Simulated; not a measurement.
# Magnetic state of Cr4InCuSe8 from several starts

Wanted: the moments of Cr4InCuSe8 and the energy of each order that was tried.

Main program and level: unnamed code; PBE with U = 3.5 eV on Cr d and U = 6 eV on Cu d; plane-wave spin-polarised DFT, collinear, default PAW files, self-consistent single point.

**1. Set-up**

Symmetry: F-43m, No. 216, cubic system. Conventional cell: a = 10.639 Å, b = 10.639 Å, c = 10.639 Å, α = 90.00°, β = 90.00°, γ = 90.00°. Nearest to Cr lie 6 Se at 2.53 to 2.57 Å. In has 4 Se at 2.56 Å nearest. Nearest to Cu lie 4 Se at 2.45 Å. Nearest to Se lie 1 Cu at 2.45 Å and 3 Cr at 2.53 Å. Nearest to Se lie 1 In at 2.56 Å and 3 Cr at 2.57 Å. Farther neighbours and most contacts between anions are not listed.

**2. Run 1 (ferro +++++)**

The first start has every moment pointing the same way.

input.yaml reads:

```yaml
crystal:
  lattice:
    - [0.0, 5.31937748, 5.31937748]
    - [5.31937748, 0.0, 5.31937748]
    - [5.31937748, 5.31937748, 0.0]
  atoms:
    - { symbol: Cr, position: [0.86132746, 0.37955751, 0.37955751], spin: 3.0 }
    - { symbol: Cr, position: [0.37955751, 0.37955751, 0.86132746], spin: 3.0 }
    - { symbol: Cr, position: [0.37955751, 0.37955751, 0.37955751], spin: 3.0 }
    - { symbol: Cr, position: [0.37955751, 0.86132746, 0.37955751], spin: 3.0 }
    - { symbol: In, position: [0.0, 0.0, 0.0] }
    - { symbol: Cu, position: [0.75, 0.75, 0.75], spin: 1.0 }
    - { symbol: Se, position: [0.6169255, 0.1492235, 0.6169255] }
    - { symbol: Se, position: [0.13913383, 0.13913383, 0.13913383] }
    - { symbol: Se, position: [0.13913383, 0.13913383, 0.58259851] }
    - { symbol: Se, position: [0.13913383, 0.58259851, 0.13913383] }
    - { symbol: Se, position: [0.1492235, 0.6169255, 0.6169255] }
    - { symbol: Se, position: [0.6169255, 0.6169255, 0.6169255] }
    - { symbol: Se, position: [0.58259851, 0.13913383, 0.13913383] }
    - { symbol: Se, position: [0.6169255, 0.6169255, 0.1492235] }
magnetization:
  spin_polarized: true
kpoints:
  mp_grid: { grid: [4, 4, 4] }
hamiltonian:
  xc: pbe
  hubbard:
    sites:
      - { species: Cr, l: d, u_eff: 3.5 }
      - { species: Cu, l: d, u_eff: 6.0 }
scf:
  occupations: { method: fermi_dirac, width: 0.05 }
checkpoint:
  write: ground.run
  compress: false
  write_wavefunctions: false
  write_every: 100000
```

The run is started by

```bash
$ dft run input.yaml --threads 4 --pin off --max-ram 15360MiB --backend cpu --events-out ev --progress --plain --runs-dir out
```

Numbers of over 12 decimals in the logs are rounded to 6 here.

The log of the run:

```text
Cr: projections on atomic orbitals take those of the free atom [Ne] 3s2 3p6 3d5 4s1, of charge +0.00 (hamiltonian.pseudopotentials.projection_atoms); the dataset's partial waves leave at most 7.0e-7 of an orbital's norm unspanned inside its sphere
In: projections on atomic orbitals take those of the free atom [Kr] 4d10 5s2 5p1, of charge +0.00 (hamiltonian.pseudopotentials.projection_atoms); the dataset's partial waves leave at most 3.8e-6 of an orbital's norm unspanned inside its sphere
Cu: projections on atomic orbitals take those of the free atom [Ne] 3s2 3p6 3d10 4s1, of charge +0.00 (hamiltonian.pseudopotentials.projection_atoms); the dataset's partial waves leave at most 2.0e-6 of an orbital's norm unspanned inside its sphere
Se: projections on atomic orbitals take those of the free atom [Ar] 3d10 4s2 4p4, of charge +0.00 (hamiltonian.pseudopotentials.projection_atoms); the dataset's partial waves leave at most 2.3e-6 of an orbital's norm unspanned inside its sphere
Engine: dft, aarch64-unknown-linux-gnu
Pseudopotentials: kind: paw
Pseudopotential: Cr, paw, valence charge 14, recommended cutoff 420 eV (normal), Cr.paw
Pseudopotential: In, paw, valence charge 13, recommended cutoff 420 eV (normal), In.paw
Pseudopotential: Cu, paw, valence charge 19, recommended cutoff 420 eV (normal), Cu.paw
Pseudopotential: Se, paw, valence charge 16, recommended cutoff 420 eV (normal), Se.paw
Functional definition: PBE
  parameter kappa = 0.804
  parameter beta = 0.066725
  exchange = pbe_x(kappa = kappa, mu = beta*pi^2/3)
  correlation = pbe_c(beta = beta)
Crystal: 14 atoms, lattice volume = 301.032 Å³
Basis set: ecut = 420 eV, 5961 PW (Γ)
Bands: 138, of which v1, the nominal top of the filled ones, is band 108 counted from 1 (107 counted from 0)
Symmetry: 24 space group operations
Space group: F-43m (ITA 216), of the structure as read, at distance tolerance 6.7e-5 Å
Magnetic group: BNS 216.74 (UNI 1576), of the structure as read, at distance tolerance 6.7e-5 Å
k-points: 8 of 64 (time reversal used)
Non-local potential: Cr, projectors of the file, l = 0: 3, l = 1: 2, l = 2: 3, l = 3: 1
Non-local potential: In, projectors of the file, l = 0: 2, l = 1: 2, l = 2: 2, l = 3: 2
Non-local potential: Cu, projectors of the file, l = 0: 3, l = 1: 2, l = 2: 3, l = 3: 1
Non-local potential: Se, projectors of the file, l = 0: 2, l = 1: 2, l = 2: 3, l = 3: 1
PAW form: soft (Blöchl's): semilocal exchange-correlation on the pseudo side does not see the compensation charge
PAW one-centre angular grid: Cr, 590 points (default); XC on 64 Gauss nodes
PAW one-centre angular grid: In, 590 points (default); XC on 64 Gauss nodes
PAW one-centre angular grid: Cu, 590 points (default); XC on 64 Gauss nodes
PAW one-centre angular grid: Se, 590 points (default); XC on 64 Gauss nodes
Initial density: superposition of atomic densities (chi_scale 0.1, normalization cell, long waves kept (reshape's long-wave potential 0.06 eV rms))
Starting moments: Σ|m| = 13 μB on 5 of 14 sites
Initial wavefunctions: pseudopotential atomic-orbital guess
Functional: x = pbe(κ = 0.804, μ = 0.219515), c = pbe(β = 0.066725)
SCF iter   1: F=—  HF=-69489.688932 eV  |F-HF|=—  |Δ(HF+E_count)|=         —  Δρ=2.26e-1 (↑9.79e-2 ↓2.26e-1)  dr2=3.27e2  dr2_m=1.64e1  M=20.782 μB ∫|m|=20.925 μB  β_m=1.00  ethr=3.10e-3  ⟨swp⟩=5.9  Hψ=7737  notcnv=0  defer=3
preconditioner: auto → Kerker (q_TF=auto, 2.581 Å⁻¹)  [metal: Δε(μ)=0.003 eV  Ē_g=10.062 eV  σ=0.050 eV  W_gap=0.02  n_scr=88 (ndim 8)  ℏωp=21.0 eV  f_vac=0.034  D(μ)=14.47/eV (n_scr^D=136)]
spin=Collinear: Kerker preconditioning applied to the charge; magnetization (m = ρ↑ − ρ↓) channel mixes plain (no charge-response kernel on spin).
SCF iter   2: F=—  HF=-69494.739163 eV  |F-HF|=—  |Δ(HF+E_count)|=    5.05e0  Δρ=1.69e-1 (↑6.53e-2 ↓1.69e-1)  dr2=3.96e1  dr2_m=2.89e1  M=12.000 μB ∫|m|=16.229 μB  β_m=0.30  ethr=3.10e-3  ⟨swp⟩=3.8  Hψ=6698  notcnv=0  defer=242
preconditioner: auto → Resta (q_TF=auto, 2.581 Å⁻¹)  ε∞=4.3  [insulator: Δε(μ)=0.171 eV  Ē_g=11.470 eV  σ=0.050 eV  W_gap=0.52  n_scr=88 (ndim 8)  ℏωp=21.0 eV  f_vac=0.033  D(μ)=0.64/eV (n_scr^D=0)  ε∞_Penn≈4.3]
spin=Collinear: Resta preconditioning applied to the charge; magnetization (m = ρ↑ − ρ↓) channel mixes plain (no charge-response kernel on spin).
SCF iter   3: F=—  HF=-69484.049363 eV  |F-HF|=—  |Δ(HF+E_count)|=    1.07e1  Δρ=1.03e-1 (↑4.50e-2 ↓1.03e-1)  dr2=1.12e1  dr2_m=1.32e1  M=12.010 μB ∫|m|=16.628 μB  β_m=0.30  ethr=3.10e-3  ⟨swp⟩=3.0  Hψ=5085  notcnv=0  defer=276
SCF iter   4: F=—  HF=-69483.776103 eV  |F-HF|=—  |Δ(HF+E_count)|=   2.73e-1  Δρ=4.93e-2 (↑4.93e-2 ↓4.77e-2)  dr2=5.35e-1  dr2_m=6.36e0  M=12.070 μB ∫|m|=16.979 μB  β_m=0.30  ethr=3.10e-3  ⟨swp⟩=3.1  Hψ=5007  notcnv=0  defer=283
SCF iter   5: F=—  HF=-69485.048744 eV  |F-HF|=—  |Δ(HF+E_count)|=    1.27e0  Δρ=4.85e-2 (↑2.17e-2 ↓4.85e-2)  dr2=1.96e0  dr2_m=3.26e0  M=12.007 μB ∫|m|=16.808 μB  β_m=0.30  ethr=2.48e-4  ⟨swp⟩=3.8  Hψ=5088  notcnv=0  defer=276
SCF iter   6: F=—  HF=-69485.037583 eV  |F-HF|=—  |Δ(HF+E_count)|=   1.12e-2  Δρ=2.79e-2 (↑2.12e-2 ↓2.79e-2)  dr2=2.32e-1  dr2_m=1.66e0  M=12.009 μB ∫|m|=16.879 μB  β_m=0.30  ethr=2.48e-4  ⟨swp⟩=2.4  Hψ=4484  notcnv=0  defer=280
Mixer restart at iter 6: flushing history
spin-set hold released at iteration 6 (site moments contracting): the magnetisation degrees of freedom join the quasi-Newton model from the next iteration; the mixer history was flushed
SCF iter   7: F=—  HF=-69485.256803 eV  |F-HF|=—  |Δ(HF+E_count)|=   2.19e-1  Δρ=1.81e-2 (↑1.81e-2 ↓1.73e-2)  dr2=2.27e-2  dr2_m=8.62e-1  M=12.008 μB ∫|m|=16.912 μB  β_m=0.62  ethr=1.08e-4  ⟨swp⟩=2.2  Hψ=4277  notcnv=0  defer=280
SCF iter   8: F=—  HF=-69485.712806 eV  |F-HF|=—  |Δ(HF+E_count)|=   4.56e-1  Δρ=9.65e-3 (↑8.59e-3 ↓9.65e-3)  dr2=6.53e-1  dr2_m=2.87e-2  M=12.000 μB ∫|m|=16.651 μB  β_m=0.48  ethr=1.05e-5  ⟨swp⟩=4.0  Hψ=4498  notcnv=0  defer=281
SCF iter   9: F=—  HF=-69485.535767 eV  |F-HF|=—  |Δ(HF+E_count)|=   1.77e-1  Δρ=8.54e-4 (↑8.54e-4 ↓7.28e-4)  dr2=3.29e-3  dr2_m=8.33e-4  M=12.001 μB ∫|m|=16.785 μB  β_m=0.67  ethr=1.05e-5  ⟨swp⟩=3.8  Hψ=4896  notcnv=0  defer=286
SCF iter  10: F=—  HF=-69485.539269 eV  |F-HF|=—  |Δ(HF+E_count)|=   3.50e-3  Δρ=1.35e-3 (↑1.35e-3 ↓5.50e-4)  dr2=6.71e-3  dr2_m=1.33e-3  M=12.001 μB ∫|m|=16.683 μB  β_m=0.59  ethr=1.52e-6  ⟨swp⟩=2.1  Hψ=4044  notcnv=0  defer=285
SCF iter  11: F=—  HF=-69485.538946 eV  |F-HF|=—  |Δ(HF+E_count)|=   3.23e-4  Δρ=4.42e-4 (↑4.42e-4 ↓2.59e-4)  dr2=2.57e-4  dr2_m=2.87e-4  M=12.001 μB ∫|m|=16.671 μB  β_m=0.79  ethr=1.52e-6  ⟨swp⟩=2.0  Hψ=3765  notcnv=0  defer=285
SCF iter  12: F=—  HF=-69485.539427 eV  |F-HF|=—  |Δ(HF+E_count)|=   4.81e-4  Δρ=3.85e-4 (↑3.85e-4 ↓1.17e-4)  dr2=4.30e-4  dr2_m=1.32e-4  M=12.001 μB ∫|m|=16.633 μB  β_m=0.90  ethr=1.19e-7  ⟨swp⟩=2.0  Hψ=3112  notcnv=0  defer=285
SCF iter  13: F=—  HF=-69485.539535 eV  |F-HF|=—  |Δ(HF+E_count)|=   1.08e-4  Δρ=5.58e-5 (↑5.58e-5 ↓3.60e-5)  dr2=1.73e-5  dr2_m=4.65e-7  M=12.001 μB ∫|m|=16.603 μB  β_m=0.87  ethr=1.19e-7  ⟨swp⟩=2.0  Hψ=3638  notcnv=0  defer=285
SCF iter  14: F=—  HF=-69485.539537 eV  |F-HF|=—  |Δ(HF+E_count)|=   2.13e-6  Δρ=1.51e-5 (↑1.51e-5 ↓1.18e-5)  dr2=1.51e-6  dr2_m=7.46e-8  M=12.001 μB ∫|m|=16.600 μB  β_m=0.93  ethr=8.03e-9  ⟨swp⟩=2.0  Hψ=2576  notcnv=0  defer=285
SCF iter  15: F=—  HF=-69485.539537 eV  |F-HF|=—  |Δ(HF+E_count)|=   1.57e-7  Δρ=4.26e-6 (↑4.26e-6 ↓2.86e-6)  dr2=1.22e-7  dr2_m=1.97e-8  M=12.001 μB ∫|m|=16.599 μB  β_m=0.83  ethr=7.01e-10  ⟨swp⟩=2.0  Hψ=3524  notcnv=0  defer=285
SCF iter  16: F=-69485.539537 eV  HF=-69485.539537 eV  |F-HF|=9.53e-9  |Δ(HF+E_count)|=   4.91e-8  Δρ=1.31e-6 (↑1.31e-6 ↓9.29e-7)  dr2=1.31e-8  dr2_m=7.61e-10  M=12.001 μB ∫|m|=16.599 μB  ethr=4.63e-11  ⟨swp⟩=3.0  Hψ=4506  notcnv=0
SCF 1 converged in 16 iterations: F = -69485.539537 eV  dr2 = 1.31e-8
  greatest PAW one-centre occupation: 1.000 electrons in one spin orbital (limit 2), on the Cu atom at site 5 (counted from 0), in its partial waves of l = 0
SCF converged after 16 iterations
Magnetization: 12.0008 μB (114.0004 up, 101.9996 down)
Absolute magnetization: 16.4931 μB (∫|ρ↑−ρ↓|, with the PAW one-centre terms)
Spin contamination: 1.1029 ħ² per cell (⟨S²⟩ above its minimum at these occupations)
Per-site moments (μB) at R_I (Å): [(3.158301, 1.041915), (3.158301, 1.041915), (3.158301, 1.041915), (3.158301, 1.041915), (0.014000, 1.057568), (-0.068579, 1.011510), (-0.221877, 1.011510), (-0.149692, 1.057568), (-0.149692, 1.057568), (-0.149692, 1.057568), (-0.221877, 1.011510), (-0.221877, 1.011510), (-0.149692, 1.057568), (-0.221877, 1.011510)]
Free energy (F): -69485.539537 eV
Harris-Foulkes:  -69485.539537 eV  (|F-HF|=9.53e-9)
Internal energy: -69485.534470 eV  (E = F + TS)
E sigma→0 (E₀):  -69485.537003 eV
Entropy (-TS):   -0.005067 eV (-0.362 meV/atom)
Fermi energy:    9.523822 eV
--- Per-component energies (eV) ---
  E_band       = -4522.580359
  E_kinetic    = 2863.265022
  E_local      = -33391.669630  (includes V_loc(G=0)·N_el)
  E_nonlocal   = -3664.039560
  E_hartree    = 15711.597654
  E_xc         = -1693.253309
  E_vxc        = -1707.482509  (∫ρ·V_xc dr)
  E_hubbard    = 7.452339  (on-site DFT+U / exact-exchange correction)
  E_vhub       = -47.843422  (the Hubbard potential's part of the band-sum identity)
  E_paw        = -25912.667326  (= ΣΔE_a)
  E_vpaw       = 1.993544  (= ΣTr[D̂ρ^β])
  E_aug_tail   = -0.003147  (compensation charges beyond the density's cutoff)
  E_ewald      = -23406.216512
  E_smearing   = -0.005067  (= −TS)
  E_closure    = 0.000000  (closes the sum)
  Σ components = -69485.539537   (vs F -69485.539537, Δ=0.00e0)
Occupation matrices written to <dir>
```

Wall time 30 s (4 threads of Arm Neoverse V2, shared host); peak memory 1.5 GiB.

Reading the cycles: dr2 is the Hartree energy of the density residual (eV), the measure of convergence; HF is the Harris–Foulkes estimate of the energy, which meets the free energy F at convergence.

Site moment by atom:

| atom | site moment (μB) |
| --- | --- |
| Cr1 | 3.16 |
| Cr2 | 3.16 |
| Cr3 | 3.16 |
| Cr4 | 3.16 |
| In5 | 0.01 |
| Cu6 | -0.07 |
| Se7 | -0.22 |
| Se8 | -0.15 |
| Se9 | -0.15 |
| Se10 | -0.15 |
| Se11 | -0.22 |
| Se12 | -0.22 |
| Se13 | -0.15 |
| Se14 | -0.22 |

The run ends ferromagnetic, with moments up to 3.16 μB; some typed moments fell under 0.15 μB.

**3. Start 2: ferri ++−−+**

Opposed moments come next; the k mesh has the same density, so that energies compare.

To compare like with like, the orbital state of the lowest run so far is carried over.

input.yaml reads:

```yaml
crystal:
  lattice:
    - [0.0, 5.31937748, 5.31937748]
    - [5.31937748, 0.0, 5.31937748]
    - [5.31937748, 5.31937748, 0.0]
  atoms:
    - { symbol: Cr, position: [0.86132746, 0.37955751, 0.37955751], spin: 3.0 }
    - { symbol: Cr, position: [0.37955751, 0.37955751, 0.86132746], spin: 3.0 }
    - { symbol: Cr, position: [0.37955751, 0.37955751, 0.37955751], spin: -3.0 }
    - { symbol: Cr, position: [0.37955751, 0.86132746, 0.37955751], spin: -3.0 }
    - { symbol: In, position: [0.0, 0.0, 0.0] }
    - { symbol: Cu, position: [0.75, 0.75, 0.75], spin: 1.0 }
    - { symbol: Se, position: [0.6169255, 0.1492235, 0.6169255] }
    - { symbol: Se, position: [0.13913383, 0.13913383, 0.13913383] }
    - { symbol: Se, position: [0.13913383, 0.13913383, 0.58259851] }
    - { symbol: Se, position: [0.13913383, 0.58259851, 0.13913383] }
    - { symbol: Se, position: [0.1492235, 0.6169255, 0.6169255] }
    - { symbol: Se, position: [0.6169255, 0.6169255, 0.6169255] }
    - { symbol: Se, position: [0.58259851, 0.13913383, 0.13913383] }
    - { symbol: Se, position: [0.6169255, 0.6169255, 0.1492235] }
magnetization:
  spin_polarized: true
kpoints:
  mp_grid: { grid: [4, 4, 4] }
hamiltonian:
  xc: pbe
  hubbard:
    occupation_matrices:
      a0_more:
        matrix:
          - [0.5814, 0.0048, -0.0048, 0.0, 0.0097]
          - [0.0048, 0.987, 0.0015, 0.0084, 0.0015]
          - [-0.0048, 0.0015, 0.987, 0.0084, -0.0015]
          - [0.0, 0.0084, 0.0084, 0.5814, 0.0]
          - [0.0097, 0.0015, -0.0015, 0.0, 0.987]
      a0_less:
        matrix:
          - [0.23, 0.0006, -0.0006, 0.0, 0.0013]
          - [0.0006, 0.048, 0.0001, 0.0011, 0.0001]
          - [-0.0006, 0.0001, 0.048, 0.0011, -0.0001]
          - [0.0, 0.0011, 0.0011, 0.23, 0.0]
          - [0.0013, 0.0001, -0.0001, 0.0, 0.048]
      a1_more:
        matrix:
          - [0.5814, 0.0048, 0.0048, 0.0, -0.0097]
          - [0.0048, 0.987, -0.0015, 0.0084, -0.0015]
          - [0.0048, -0.0015, 0.987, -0.0084, -0.0015]
          - [0.0, 0.0084, -0.0084, 0.5814, 0.0]
          - [-0.0097, -0.0015, -0.0015, 0.0, 0.987]
      a1_less:
        matrix:
          - [0.23, 0.0006, 0.0006, 0.0, -0.0013]
          - [0.0006, 0.048, -0.0001, 0.0011, -0.0001]
          - [0.0006, -0.0001, 0.048, -0.0011, -0.0001]
          - [0.0, 0.0011, -0.0011, 0.23, 0.0]
          - [-0.0013, -0.0001, -0.0001, 0.0, 0.048]
      a2_more:
        matrix:
          - [0.5814, -0.0048, -0.0048, 0.0, -0.0097]
          - [-0.0048, 0.987, -0.0015, -0.0084, 0.0015]
          - [-0.0048, -0.0015, 0.987, 0.0084, 0.0015]
          - [0.0, -0.0084, 0.0084, 0.5814, 0.0]
          - [-0.0097, 0.0015, 0.0015, 0.0, 0.987]
      a2_less:
        matrix:
          - [0.23, -0.0006, -0.0006, 0.0, -0.0013]
          - [-0.0006, 0.048, -0.0001, -0.0011, 0.0001]
          - [-0.0006, -0.0001, 0.048, 0.0011, 0.0001]
          - [0.0, -0.0011, 0.0011, 0.23, 0.0]
          - [-0.0013, 0.0001, 0.0001, 0.0, 0.048]
      a3_more:
        matrix:
          - [0.5814, -0.0048, 0.0048, 0.0, 0.0097]
          - [-0.0048, 0.987, 0.0015, -0.0084, -0.0015]
          - [0.0048, 0.0015, 0.987, -0.0084, 0.0015]
          - [0.0, -0.0084, -0.0084, 0.5814, 0.0]
          - [0.0097, -0.0015, 0.0015, 0.0, 0.987]
      a3_less:
        matrix:
          - [0.23, -0.0006, 0.0006, 0.0, 0.0013]
          - [-0.0006, 0.048, 0.0001, -0.0011, -0.0001]
          - [0.0006, 0.0001, 0.048, -0.0011, 0.0001]
          - [0.0, -0.0011, -0.0011, 0.23, 0.0]
          - [0.0013, -0.0001, 0.0001, 0.0, 0.048]
      a5_more:
        matrix:
          - [0.9955, 0.0, 0.0, 0.0, 0.0]
          - [0.0, 0.9909, 0.0, 0.0, 0.0]
          - [0.0, 0.0, 0.9909, 0.0, 0.0]
          - [0.0, 0.0, 0.0, 0.9955, 0.0]
          - [0.0, 0.0, 0.0, 0.0, 0.9909]
      a5_less:
        matrix:
          - [0.9899, 0.0, 0.0, 0.0, 0.0]
          - [0.0, 0.9803, 0.0, 0.0, 0.0]
          - [0.0, 0.0, 0.9803, 0.0, 0.0]
          - [0.0, 0.0, 0.0, 0.9899, 0.0]
          - [0.0, 0.0, 0.0, 0.0, 0.9803]
    sites:
      - { site: 0, l: d, u_eff: 3.5, starting_ns: [{ spin: up, occupation_matrix: a0_more }, { spin: down, occupation_matrix: a0_less }] }
      - { site: 1, l: d, u_eff: 3.5, starting_ns: [{ spin: up, occupation_matrix: a1_more }, { spin: down, occupation_matrix: a1_less }] }
      - { site: 2, l: d, u_eff: 3.5, starting_ns: [{ spin: up, occupation_matrix: a2_less }, { spin: down, occupation_matrix: a2_more }] }
      - { site: 3, l: d, u_eff: 3.5, starting_ns: [{ spin: up, occupation_matrix: a3_less }, { spin: down, occupation_matrix: a3_more }] }
      - { site: 5, l: d, u_eff: 6.0, starting_ns: [{ spin: up, occupation_matrix: a5_more }, { spin: down, occupation_matrix: a5_less }] }
scf:
  occupations: { method: fermi_dirac, width: 0.05 }
  lower_state_search: "off"
checkpoint:
  write: ground.run
  compress: false
  write_wavefunctions: false
  write_every: 100000
```

The log of the run:

```text
Warning: crystal.symmetry: narrowed to the stabiliser of the occupation matrices — unitary ops 4 → 2; lowered by the specified shells (site 0, l: d), (site 1, l: d), (site 2, l: d), (site 3, l: d); largest admitted image defect 4.4e-16, smallest excluded 7.5e-5 — at a rounding scale rather than a splitting's, so precision (not physics) most likely lowered the group: (i) a fixed point transcribed at too few decimals — re-emit the block at full precision (to 7 decimals or more, rounded to nearest) from a symmetrised source (a converged report's `n_mat` / `n_mat_spinor`) (of a frozen-density pass: [rest of the remark cut]
[...]
Crystal: 14 atoms, lattice volume = 301.032 Å³
Basis set: ecut = 420 eV, 5961 PW (Γ)
Bands: 138, of which v1, the nominal top of the filled ones, is band 108 counted from 1 (107 counted from 0)
Symmetry: 2 space group operations
k-points: 24 of 64 (time reversal used)
[...]
Starting moments: Σ|m| = 13 μB on 5 of 14 sites
[...]
SCF iter   1: F=—  HF=-69488.839918 eV  |F-HF|=—  |Δ(HF+E_count)|=         —  Δρ=1.38e-1 (↑8.41e-2 ↓1.38e-1)  dr2=1.52e2  dr2_m=3.37e0  M=1.894 μB ∫|m|=17.621 μB  β_m=1.00  ethr=3.10e-3  ⟨swp⟩=5.2  Hψ=21703  notcnv=0  defer=237
[...]
SCF iter  18: F=-69485.286824 eV  HF=-69485.286824 eV  |F-HF|=3.22e-9  |Δ(HF+E_count)|=   4.17e-8  Δρ=1.19e-6 (↑1.19e-6 ↓8.06e-7)  dr2=6.28e-9  dr2_m=1.04e-9  M=-0.000 μB ∫|m|=15.365 μB  ethr=4.63e-11  ⟨swp⟩=1.0  Hψ=14547  notcnv=0
SCF 1 converged in 18 iterations: F = -69485.286824 eV  dr2 = 6.28e-9
[...]
SCF converged after 18 iterations
Magnetization: -0.0000 μB (108.0000 up, 108.0000 down)
Absolute magnetization: 15.3758 μB (∫|ρ↑−ρ↓|, with the PAW one-centre terms)
[...]
Per-site moments (μB) at R_I (Å): [(3.092873, 1.041915), (3.092873, 1.041915), (-3.092888, 1.041915), (-3.092888, 1.041915), (-6.504657105843772e-8, 1.057568), (-2.407677363242091e-7, 1.011510), (-0.067666, 1.011510), (-0.045646, 1.057568), (0.045651, 1.057568), (-0.045646, 1.057568), (0.067672, 1.011510), (-0.067666, 1.011510), (0.045651, 1.057568), (0.067672, 1.011510)]
Free energy (F): -69485.286824 eV
[...]
Internal energy: -69485.285276 eV  (E = F + TS)
E sigma→0 (E₀):  -69485.286050 eV
Entropy (-TS):   -0.001548 eV (-0.111 meV/atom)
Fermi energy:    9.590446 eV
[...]
--- Specified on-site occupations, and those of the state reported ---
  electrons in the specified blocks: 28.7956 specified, 28.7685 found
  site 0 (l=d) ↑: largest change of an orbital's occupation 0.0352; electrons 4.1238 specified, 4.0889 found; spectral distance 0.0344
[...]
site 2 (l=d) ↓: largest change of an orbital's occupation 0.0352; electrons 4.1238 specified, 4.0889 found; spectral distance 0.0344
[...]
and 2 further, of a largest change up to 0.0076
Occupation matrices written to <dir>
```

It took 92 s on 4 threads; peak memory 2.3 GiB.

Site moment by atom:

| atom | site moment (μB) |
| --- | --- |
| Cr1 | 3.09 |
| Cr2 | 3.09 |
| Cr3 | -3.09 |
| Cr4 | -3.09 |
| In5 | 0.00 |
| Cu6 | 0.00 |
| Se7 | -0.07 |
| Se8 | -0.05 |
| Se9 | 0.05 |
| Se10 | -0.05 |
| Se11 | 0.07 |
| Se12 | -0.07 |
| Se13 | 0.05 |
| Se14 | 0.07 |

The run ends antiferromagnetic, with moments up to 3.09 μB; some typed moments fell under 0.15 μB, 18.1 meV an atom above the first run in free energy.

(Part 1 of 2 ends here.)

[Logs and program files are shortened in this print: banners, set-up blocks, solver, clock and traceback lines can be left out without a mark of their own.]

[Logs are printed without paths, hosts, clocks, repeated set-up lines and the standing remarks that a program may print on its own settings, such as how far it seeks lower states.]

[Hosts, paths, dates, database ids (printed as entryN), source tags and the programs' standing remarks are cut or masked in the printed files.]

[Where a cell is said to come from a database of computed structures, the database is the Materials Project.]
